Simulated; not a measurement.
Two G0W0 runs on LaTaN2O (C2/m).

```yaml
crystal:
  lattice:
    - [3.98345, -4.03540, 0.00000]
    - [3.98345, 4.03540, 0.00000]
    - [-3.95767, 0.00000, 4.15007]
  atoms:
    - { symbol: La, position: [0.24957, 0.24957, 0.50691] }
    - { symbol: La, position: [0.75043, 0.75043, 0.49309] }
    - { symbol: Ta, position: [0.00000, 0.50000, 0.00000] }
    - { symbol: Ta, position: [0.50000, 0.00000, 0.00000] }
    - { symbol: N, position: [0.23120, 0.76880, 0.50000] }
    - { symbol: N, position: [0.32555, 0.32555, 0.03148] }
    - { symbol: N, position: [0.76880, 0.23120, 0.50000] }
    - { symbol: N, position: [0.67445, 0.67445, 0.96852] }
    - { symbol: O, position: [0.81089, 0.18911, 0.00000] }
    - { symbol: O, position: [0.18911, 0.81089, 0.00000] }
```

The cell and positions are those that the Materials Project relaxed with its own functionals (PBE, PBE+U or r2SCAN), kept fixed. Spin-orbit coupling is left out unless a run names it. PAW set soft_2, made with PBE.

The first (start LDA, 4×4×4 mesh, 731 empty bands, screening to 180 eV; 1 × NVIDIA H100 80GB HBM3 (shared by 6 runs) with 3 threads of AMD EPYC 7R13 (Zen 3), shared host) gave, on its mesh: starting gap 0.58 eV, G0W0 gap 1.40 eV, RPA ε∞ (mean) 15.59, 2.3 min.

The second gave: starting gap 0.58 eV, G0W0 gap 1.33 eV, RPA ε∞ (mean) 15.59, 4.1 min.

What was changed in the input? Choose among start, files, mesh, bands and cutoff, frequency model or another key.

Changed: frequency model from contour deformation to plasmon pole. The starting gap stayed, which rules out the functional and points to the GW step. Other changes could give like numbers; this is the one that was made.

Limits: not at the basis limit; f levels unsure; no spin-orbit coupling; coarse k mesh.

[Paths, hosts, dates, memory and timing lines, banners, echoed tables and standing remarks are left out of the program output.]

[Logs are printed without paths, hosts, clocks, repeated set-up lines and the standing remarks that a program may print on its own settings, such as how far it seeks lower states.]

[Runs of the session that timed out or met a known fault of the program may be left out.]

[Cells called generated may have been cut or substituted from an entry of the Crystallography Open Database or the Materials Project.]

[Hosts, paths, dates, database ids (printed as entryN), source tags and the programs' standing remarks are cut or masked in the printed files.]
